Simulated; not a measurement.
# ZnH2S2 (model structure): what the settings do to the optical spectrum

How far do the settings move the optical read-outs of ZnH2S2 (model structure)? The structure is a model built here, which may or may not match a known phase.

Main program and level: unnamed code; DFT, PBE, plane-wave PAW, default files, scalar-relativistic, independent-particle optical response without local fields.

## (1) Starting point

The cell holds 5 atoms: 1 Zn, 2 S and 2 H. Cell: a = 3.942 Å, b = 3.942 Å, c = 33.445 Å, α = 90.0°, β = 90.0°, γ = 62.1°. All O replaced by S in a single layer of ZnH2O2. Vacuum lies along c. The height across the vacuum is the one that the program set for its solve, not the one typed.

## (2) Relaxation

The structure was built or cut out here, so it is relaxed before any spectrum is computed.

This step: DFT, PBE, plane-wave PAW, default files, scalar-relativistic, relaxation.

input.yaml

```yaml
crystal:
  lattice:
    - [3.94244933, 0.0, 0.0]
    - [1.84706976, 3.48299298, 0.0]
    - [0.0, 0.0, 19.94594595]
  atoms:
    - { symbol: Zn, position: [0.0, 0.0, 0.5] }
    - { symbol: S, position: [0.35862698, 0.25933298, 0.43365282] }
    - { symbol: S, position: [0.74066702, 0.64137302, 0.56634718] }
    - { symbol: H, position: [0.46454959, 0.12078159, 0.37910964] }
    - { symbol: H, position: [0.87921841, 0.53545041, 0.62089036] }
  periodic: [true, true, false]
kpoints:
  mp_grid: { grid: [8, 8, 1] }
scf:
  occupations: { method: fermi_dirac, width: 0.05 }
hamiltonian:
  xc: pbe
  pseudopotentials: { kind: paw }
output:
  forces: true
  stress: true
relax:
  f_tol: 0.02
  max_steps: 50
  cell: {}
```

On the command line:

```
$ dft run input.yaml --threads 4 --pin off --max-ram 8192MiB --backend cpu --events-out ev --progress --plain --runs-dir out
```

Numbers of over 12 decimals in the logs are rounded to 6 here.

The log of the run:

```text
[...]
cell:  # Å, volume = 495.6391 Å³
    - [3.741855, -0.905124, 0]
    - [0.953449, 3.729834, 0]
    - [0, 0, 33.445090]
  atoms:
    - { symbol: Zn, position: [-0.160703, 0.160703, 0.298189] }
    - { symbol: S, position: [0.337877, 0.201286, 0.257321] }
    - { symbol: S, position: [0.798714, 0.662123, 0.339058] }
    - { symbol: H, position: [0.342868, -0.124306, 0.241690] }
    - { symbol: H, position: [1.124306, 0.657132, 0.354689] }
[key lines of the parts left out:]
SCF converged after 8 iterations
Free energy (F): -5156.920598 eV
Fermi energy:    -4.381222 eV
P = ½ c Tr σ = 0.0016 N/m
```

It took 46 s on 4 threads of Intel Xeon 6975P-C (Granite Rapids), shared host; peak memory 0.78 GiB; 2.8 min of CPU time.

With the open boundary the program solves in a cell lengthened to 33.4 Å along the normal; volumes below are of that cell.

The steps of the relaxation:

```
step  energy less that of the first step (eV)  largest force component (eV/Å)  volume (Å³)
   1                                   0.0000                          5.6749       459.25
   2                                  -0.7383                          1.6075       457.59
   3                                  -0.8268                          0.6675       454.79
   4                                  -0.9460                          0.4051       452.77
   5                                  -1.0555                          0.3325       453.32
   6                                  -1.1444                          0.8331       454.23
   7                                  -1.2889                          0.4566       462.10
   8                                  -1.3967                          0.1882       468.83
   9                                  -1.4483                          0.1178       471.54
  10                                  -1.4870                          0.2917       474.82
  11                                  -1.4970                          0.0678       481.92
  12                                  -1.4587                          0.6118       473.48
  13                                  -1.4980                          0.0399       479.52
  14                                  -1.4991                          0.0104       479.80
 15*                                  -1.5334                          0.0126       479.80
  16                                  -1.5488                          0.0303       485.53
  17                                  -1.5588                          0.1033       493.07
  18                                  -1.5598                          0.0284       495.79
  19                                  -1.5600                          0.0180       495.64
 20*                                  -1.5626                          0.0183       495.64
```

Relaxation steps marked * repeat the geometry before them on a plane-wave basis chosen anew for their cell, so energy and pressure can jump there. Relaxation step 12 was tried and not accepted.

The run keeps the 2 symmetry operations that it works with, so distortions that break them were not tested.

```
cell as run  before  after   change
      a (Å)   3.942  3.850   -2.4 %
      b (Å)   3.942  3.850   -2.4 %
      γ (°)   62.06  89.26  +43.8 %
```

The atoms that moved most (Å, along periodic axes as changes of fractional coordinates times the final cell, across vacuum about the mean position):

```
atom      dx      dy      dz  length
  H5   1.033   0.232  -0.522   1.180
  H4  -0.689  -0.804   0.522   1.180
 Zn1  -0.448   0.745   0.000   0.869
  S2  -0.133  -0.198  -0.044   0.242
  S3   0.237   0.025   0.044   0.242
```

The relaxed structure:

```cif
data_structure
_symmetry_space_group_name_H-M 'P 1'
_symmetry_Int_Tables_number 1
_cell_length_a 3.8498
_cell_length_b 3.8498
_cell_length_c 33.4451
_cell_angle_alpha 90.000
_cell_angle_beta 90.000
_cell_angle_gamma 89.259
_cell_volume 495.64
loop_
_atom_site_label
_atom_site_type_symbol
_atom_site_fract_x
_atom_site_fract_y
_atom_site_fract_z
_atom_site_occupancy
Zn1 Zn 0.83930 0.16070 0.29819 1
S2 S 0.33788 0.20129 0.25732 1
S3 S 0.79871 0.66212 0.33906 1
H4 H 0.34287 0.87569 0.24169 1
H5 H 0.12431 0.65713 0.35469 1
```

The relaxation ends with a largest force component of 0.018 eV/Å.

## (3) Spectrum

With the density converged, the vertical transitions are summed over the zone.

This step: DFT, PBE, plane-wave PAW, default files, scalar-relativistic, independent-particle optical response without local fields.

input.yaml

```yaml
crystal:
  lattice:
    - [3.741854719, -0.9051240989, 0.0]
    - [0.9534493689, 3.7298338668, 0.0]
    - [0.0, 0.0, 18.78]
  atoms:
    - { symbol: Zn, position: [-0.1607028097, 0.1607028097, 0.5] }
    - { symbol: S, position: [0.3378773994, 0.2012861761, 0.427217168] }
    - { symbol: S, position: [0.7987138239, 0.6621226006, 0.572782832] }
    - { symbol: H, position: [0.3428675981, -0.1243059882, 0.399381214] }
    - { symbol: H, position: [1.1243059882, 0.6571324019, 0.600618786] }
kpoints:
  mp_grid: { grid: [7, 7, 1] }
scf:
  occupations: { method: fixed }
hamiltonian:
  xc: pbe
  pseudopotentials: { kind: paw }
output:
  optics:
    e_range: [0, 10]
    de: 0.05
    sigma: 0.1
    nscf_kmesh: { grid: [10, 10, 1] }
    bands: { spectra_wanted_up_to: 10 }
```

The log of the run:

```text
[...]
Crystal: 5 atoms, lattice volume = 278.310 Å³
Basis set: ecut = 420 eV, 5479 PW (Γ)
Bands: 18, of which v1, the nominal top of the filled ones, is band 13 counted from 1 (12 counted from 0)
[...]
k-points: 16 of 49 (time reversal used)
[...]
SCF 1 converged in 10 iterations: F = -5156.920467 eV  dr2 = 1.60e-12
[...]
SCF converged after 10 iterations
Free energy (F): -5156.920467 eV
[...]
Fermi energy:    -3.706060 eV
[...]
(head of the table of spectra)
# eps_inf(xx yy zz) = 2.083051 2.077671 1.917584
# eps_inf_bands = all
# eps_inf_summed_bands(xx yy zz) = 2.054600 2.049229 1.885547
# eps_inf_completed(xx yy zz) = 2.083051 2.077671 1.917584
# k_sum = mesh_cells
# eps2_relative_error = 0.0019
# eps_inf_relative_error = 0.0048
# f_sum_n_eff(xx yy zz) = 13.549441 13.552692 13.166175 of n_electrons = 26.000000
# f_sum_n_eff_momentum_only(xx yy zz) = 15.777567 15.784229 15.278790
# n_bands = 38
# n_bands_set_by = photon_energy
# valid_up_to_ev = 13.915106
# evaluated_top_ev = 29.250000
# all_electron_strengths = true
# band_completion = completed
# lanczos_steps = 10
# wanted_up_to_ev = 10.000000
# change_inside_cells = 0.0010 (estimated)
```

Wall time 12 s (4 threads); peak memory 0.93 GiB.

Read-outs, printed or worked out from the files:

| Quantity | Value |
| --- | --- |
| static polarisability along x | 1.619 Å |
| onset (0.5 % absorbance, or the direct gap if higher) | 3.773 eV |
| strongest absorbance peak | 7.802 eV |
| peak absorbance | 13.87 % |
| least direct gap on the mesh | 3.755 eV |
| bands summed | 38 |
| spectra valid up to | 13.92 eV |
| program's estimate of the k-sum error in Im epsilon | 0.19 % |
| electrons in the f-sum | 13.55 |

The absorbance of the free sheet has structure finer than the step of the table below, so its rows give means over 0.25 eV, whole bins alone (the curve runs from 0 to 10 eV). Peaks (eV: height): E ∥ x 4.850: 10.7, 6.250: 11.7, 6.600: 11.5, 7.800: 13.9; E ∥ y 4.850: 11.2, 6.600: 13.7, 7.800: 12.7.

Table of absorbance of the free sheet by photon energy; means over each step:

```
photon energy (eV)  E ∥ x (%)  E ∥ y (%)
              3.25          0          0
              3.50    0.00514    0.00188
              3.75      0.400      0.152
              4.00      0.879      0.700
              4.25       1.82       2.11
              4.50       3.23       3.09
              4.75       7.86       7.96
              5.00       9.22       9.04
              5.25       8.17       7.67
              5.50       7.37       6.75
              5.75       8.06       7.64
              6.00       9.11       10.0
              6.25       11.0       10.9
              6.50       10.4       11.7
              6.75       10.8       12.0
              7.00       9.96       9.24
              7.25       9.98       9.00
              7.50       9.25       9.23
              7.75       13.0       11.7
              8.00       13.3       12.0
              8.25       12.0       11.7
              8.50       10.8       11.7
              8.75       9.46       9.84
              9.00       8.39       8.75
              9.25       8.94       9.64
              9.50       10.0       10.2
              9.75       9.50      10.00
```

## (4) Scissors of 1.5 eV

A scissors shift moves all empty bands up rigidly, as a cheap stand-in for the quasiparticle correction.

Edit input.yaml of step 3 so:

```diff
@@ -23,2 +23,3 @@
     sigma: 0.1
+    scissors: 1.5
     nscf_kmesh: { grid: [10, 10, 1] }
```

The log of the run:

```text
[...]
Crystal: 5 atoms, lattice volume = 278.310 Å³
Basis set: ecut = 420 eV, 5479 PW (Γ)
Bands: 18, of which v1, the nominal top of the filled ones, is band 13 counted from 1 (12 counted from 0)
[...]
k-points: 16 of 49 (time reversal used)
[...]
SCF 1 converged in 10 iterations: F = -5156.920467 eV  dr2 = 1.60e-12
[...]
SCF converged after 10 iterations
Free energy (F): -5156.920467 eV
[...]
Fermi energy:    -3.706060 eV
[...]
(head of the table of spectra)
# eps_inf(xx yy zz) = 1.893241 1.889469 1.767931
# eps_inf_bands = all
# eps_inf_summed_bands(xx yy zz) = 1.854806 1.851205 1.721330
# eps_inf_completed(xx yy zz) = 1.893241 1.889469 1.767931
# k_sum = mesh_cells
# eps2_relative_error = 0.0020
# eps_inf_relative_error = 0.0051
# f_sum_n_eff(xx yy zz) = 12.888773 12.904081 12.252456 of n_electrons = 26.000000
# f_sum_n_eff_momentum_only(xx yy zz) = 14.885397 14.910531 14.037550
# n_bands = 32
# n_bands_set_by = photon_energy
# valid_up_to_ev = 13.711805
# evaluated_top_ev = 28.400000
# all_electron_strengths = true
# band_completion = completed
# lanczos_steps = 11
# wanted_up_to_ev = 10.000000
# change_inside_cells = 0.0013 (estimated)
```

The job ended after 11 s (4 threads; peak memory 0.86 GiB; 42 s of CPU time).

This step gave:

* static polarisability along x: 1.335 Å
* onset (0.5 % absorbance, or the direct gap if higher): 5.255 eV
* strongest absorbance peak: 9.301 eV
* peak absorbance: 16.07 %
* least direct gap on the mesh: 5.255 eV
* bands summed: 32
* spectra valid up to: 13.71 eV
* program's estimate of the k-sum error in Im epsilon: 0.2 %
* electrons in the f-sum: 12.89

The absorbance of the free sheet, E ∥ x has structure finer than the step of the table below, so its rows give means over 0.25 eV, whole bins alone (the curve runs from 0 to 10 eV). Peaks (eV: height): base run 4.850: 10.7, 6.250: 11.7, 6.600: 11.5, 7.800: 13.9; scissors of 1.5 eV 6.350: 13.6, 7.750: 14.1, 8.100: 13.8, 9.300: 16.1.

The runs together, line E ∥ x. Absorbance of the free sheet, E ∥ x against photon energy; means over each step:

```
photon energy (eV)  base run (%)  scissors of 1.5 eV (%)
              3.25             0                       0
              3.50       0.00514                       0
              3.75         0.400                       0
              4.00         0.879                       0
              4.25          1.82                       0
              4.50          3.23                       0
              4.75          7.86                       0
              5.00          9.22                 0.00727
              5.25          8.17                   0.556
              5.50          7.37                    1.20
              5.75          8.06                    2.43
              6.00          9.11                    4.25
              6.25          11.0                    10.0
              6.50          10.4                    11.6
              6.75          10.8                    10.3
              7.00          9.96                    9.18
              7.25          9.98                    9.94
              7.50          9.25                    11.1
              7.75          13.0                    13.2
              8.00          13.3                    12.5
              8.25          12.0                    12.8
              8.50          10.8                    11.8
              8.75          9.46                    11.8
              9.00          8.39                    10.9
              9.25          8.94                    15.1
              9.50          10.0                    15.4
              9.75          9.50                    13.8
```

The static polarisability goes from 1.62 to 1.33 Å, the least direct gap goes from 3.75 to 5.25 eV and the onset goes from 3.77 to 5.25 eV, at about the same cost.

## (5) Open boundary along the normal

Images of the sheet along the normal can still act on each other, so their distance or their coupling is changed.

Edit input.yaml of step 4 so:

```diff
@@ -11,2 +11,3 @@
     - { symbol: H, position: [1.1243059882, 0.6571324019, 0.600618786] }
+  periodic: [true, true, false]
 kpoints:
@@ -23,3 +24,2 @@
     sigma: 0.1
-    scissors: 1.5
     nscf_kmesh: { grid: [10, 10, 1] }
```

The log of the run:

```text
[...]
Crystal: 5 atoms, lattice volume = 464.717 Å³
Basis set: ecut = 420 eV, 9125 PW (Γ)
Bands: 18, of which v1, the nominal top of the filled ones, is band 13 counted from 1 (12 counted from 0)
[...]
k-points: 16 of 49 (time reversal used)
[...]
SCF 1 converged in 10 iterations: F = -5156.920480 eV  dr2 = 2.18e-12
[...]
SCF converged after 10 iterations
Free energy (F): -5156.920480 eV
[...]
Fermi energy:    -6.305738 eV
[...]
(head of the table of spectra)
# eps_inf(xx yy zz) = 1.648715 1.645480 1.549463
# eps_inf_bands = all
# eps_inf_summed_bands(xx yy zz) = 1.631290 1.628075 1.529898
# eps_inf_completed(xx yy zz) = 1.648715 1.645480 1.549463
# k_sum = mesh_cells
# eps2_relative_error = 0.0019
# eps_inf_relative_error = 0.0052
# f_sum_n_eff(xx yy zz) = 13.520029 13.523228 13.124558 of n_electrons = 26.000000
# f_sum_n_eff_momentum_only(xx yy zz) = 15.735417 15.744419 15.212613
# n_bands = 44
# n_bands_set_by = photon_energy
# valid_up_to_ev = 13.804666
# evaluated_top_ev = 29.300000
# all_electron_strengths = true
# band_completion = completed
# lanczos_steps = 9
# wanted_up_to_ev = 10.000000
# change_inside_cells = 0.0006 (estimated)
```

Elapsed: 23 s, on 4 threads; peak memory 1.3 GiB.

Numbers from this step:

| Quantity | Value |
| --- | --- |
| static polarisability along x | 1.619 Å |
| onset (0.5 % absorbance, or the direct gap if higher) | 3.773 eV |
| strongest absorbance peak | 7.852 eV |
| peak absorbance | 14.60 % |
| least direct gap on the mesh | 3.755 eV |
| bands summed | 44 |
| spectra valid up to | 13.80 eV |
| program's estimate of the k-sum error in Im epsilon | 0.19 % |
| electrons in the f-sum | 13.52 |

The absorbance of the free sheet, E ∥ x has structure finer than the step of the table below, so its rows give means over 0.5 eV, whole bins alone (the curve runs from 0 to 10 eV). Peaks (eV: height): base run 4.85: 10.7, 6.25: 11.7, 6.60: 11.5, 7.80: 13.9; open boundary along the normal 4.85: 10.7, 6.25: 11.7, 6.60: 11.5, 7.85: 14.6.

The runs together, line E ∥ x. The absorbance of the free sheet, E ∥ x by photon energy; means over each step:

```
photon energy (eV)  base run (%)  open boundary along the normal (%)
               3.0             0                                   0
               3.5        0.0463                              0.0462
               4.0         0.959                               0.959
               4.5          3.63                                3.63
               5.0          9.12                                9.12
               5.5          7.68                                7.68
               6.0          9.38                                9.36
               6.5          10.7                                10.7
               7.0          10.1                                10.2
               7.5          10.2                                9.96
               8.0          13.1                                13.1
               8.5          10.8                                10.9
               9.0          8.63                                8.78
               9.5          9.68                                9.51
```

The static polarisability stays at 1.62 Å, the least direct gap stays at 3.75 eV, the onset stays at 3.77 eV and the strongest peak goes from 7.80 to 7.85 eV, at 1.9 times the base run's time.

## (6) Runs side by side

Times are for 4 threads of Intel Xeon 6975P-C (Granite Rapids), shared host. The runs compared:

```
no.                             run  static polarisability along x (Å)  least direct gap on the mesh (eV)  onset (0.5 % absorbance, or the direct gap if higher) (eV)  time  memory (GiB)
  1                        spectrum                              1.619                              3.755                                                       3.773  12 s          0.93
  2              scissors of 1.5 eV                              1.335                              5.255                                                       5.255  11 s          0.86
  3  open boundary along the normal                              1.619                              3.755                                                       3.773  23 s           1.3
```

## (7) Results

* static polarisability along x: 1.62 Å
* onset (0.5 % absorbance, or the direct gap if higher): 3.77 eV
* strongest absorbance peak: 7.80 eV
* peak absorbance: 13.9 %

In words: The static polarisability moves most in “scissors of 1.5 eV” (-18 %). It changes by under 1 % in “open boundary along the normal”. In the base run the highest peak of the absorbance is 13.9 % of normally incident light, at 7.80 eV (E ∥ x, up to 10 eV). Across the runs of step 6 the static polarisability along x runs from 1.33 Å (scissors of 1.5 eV) to 1.62 Å (open boundary along the normal), while the wall time spans a factor of 2.0. Excitons and phonon-assisted transitions are missing, and so are local fields; PBE gaps are as a rule too small, which pulls the onset down and the polarisability up. In the base run ε includes the program's bounded estimate of what the bands above those summed add. In the base run the cell is 18.8 Å high, and the in-plane polarisability is (ε − 1) times that height over 4π; a run in another cell uses its own height.

[Logs are printed without paths, hosts, clocks, repeated set-up lines and the standing remarks that a program may print on its own settings, such as how far it seeks lower states.]

[Hosts, paths, dates, database ids (printed as entryN), source tags and the programs' standing remarks are cut or masked in the printed files.]
